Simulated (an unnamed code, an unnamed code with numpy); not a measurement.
## GaN: electron conductivity mass against V/V0, fitted and tested on a withheld row

System: GaN, 1 Ga and 1 N in the cell, space group F-43m. Cell as run: a = 3.180, b = 3.180, c = 3.180 Å, angles 60.0, 60.0, 60.0°, 2 atoms. From the study “GaN: band edges against volume”.

Method: DFT r2SCAN, spin-orbit coupling, plane waves, PAW; PAW set soft_1 (unnamed code). Settings shared by all rows: cutoff 600 eV, 8×8×8 k-mesh. A parabola through the 5 volumes nearest rest with the conduction minimum at Γ gives dE_g/dlnV = -6.74 eV at V/V0 = 1, and the pressures give a bulk modulus of 197 GPa there, so the gap moves by 34 meV/GPa. Semilocal functionals usually give gaps that are too small, and light masses that are too light along with them.

Symmetry fixes shape and sites; hole masses are thermal values and scatter by a few per cent.

Computed values, one withheld:

| V/V0 | electron conductivity mass (m_e) |
| --- | --- |
| 0.88 | ? |
| 0.91 | 0.212 |
| 0.94 | 0.198 |
| 0.96 | 0.189 |
| 0.98 | 0.180 |
| 1 | 0.171 |
| 1.02 | 0.163 |
| 1.04 | 0.154 |
| 1.06 | 0.145 |

**Question.** Choose a law, fit it, and give the withheld electron conductivity mass (V/V0 = 0.88).

**Law.** The mass of a Γ valley follows the gap, which moves smoothly with u = ln(V/V0), so a parabola in u serves. In symbols, m* = c0 + c1 u + c2 u², with electron conductivity mass in m_e.

**Fit.** Least squares on 8 rows gives c0 = 0.17125, c1 = -0.44007 and c2 = -0.097366.

| V/V0 | computed | fit | computed − fit |
| --- | --- | --- | --- |
| 0.91 | 0.212 | 0.2119 | 0.0001 |
| 0.94 | 0.198 | 0.1981 | -0.0001 |
| 0.96 | 0.189 | 0.1891 | -0.0001 |
| 0.98 | 0.180 | 0.1801 | -0.0001 |
| 1 | 0.171 | 0.1713 | -0.0003 |
| 1.02 | 0.163 | 0.1625 | 0.0005 |
| 1.04 | 0.154 | 0.1538 | 0.0002 |
| 1.06 | 0.145 | 0.1453 | -0.0003 |

At V0 the mass is 0.171 mₑ and changes by -2.6 % for each per cent of volume.

**Prediction.** At V/V0 = 0.88 the law predicts 0.2259 m_e. The computed value is 0.226 m_e, within one unit of its last digit of the prediction. The row lies beyond the fitted rows, so this is an extrapolation. The miss is of the size of the rounding of the printed values.

Measured cost of this study's runs, whether or not they are used above (unnamed code, r2SCAN, spin-orbit, GaN, 2 atoms, k-mesh 8×8×8, cutoff 600 eV), all on 4 threads of Intel Xeon at 2.50GHz (Skylake/Cascade Lake), shared host:

| run | dense mesh | runs | wall time |
| --- | --- | --- | --- |
| SCF | – | 10 | 9.4 to 19 s each |
| cell relaxation | – | 2 | 36 to 62 s each |
| SCF, dense-mesh levels and bands, from a saved state | 16×16×16 | 9 | 26 to 35 s each |
| SCF and states at listed k-points, from a saved state | – | 9 | 19 to 27 s each |

Each time is that of one step. Some steps read the files of earlier runs, which need not all be listed here.

[Hosts, paths, dates, database ids (printed as entryN), source tags and the programs' standing remarks are cut or masked in the printed files.]
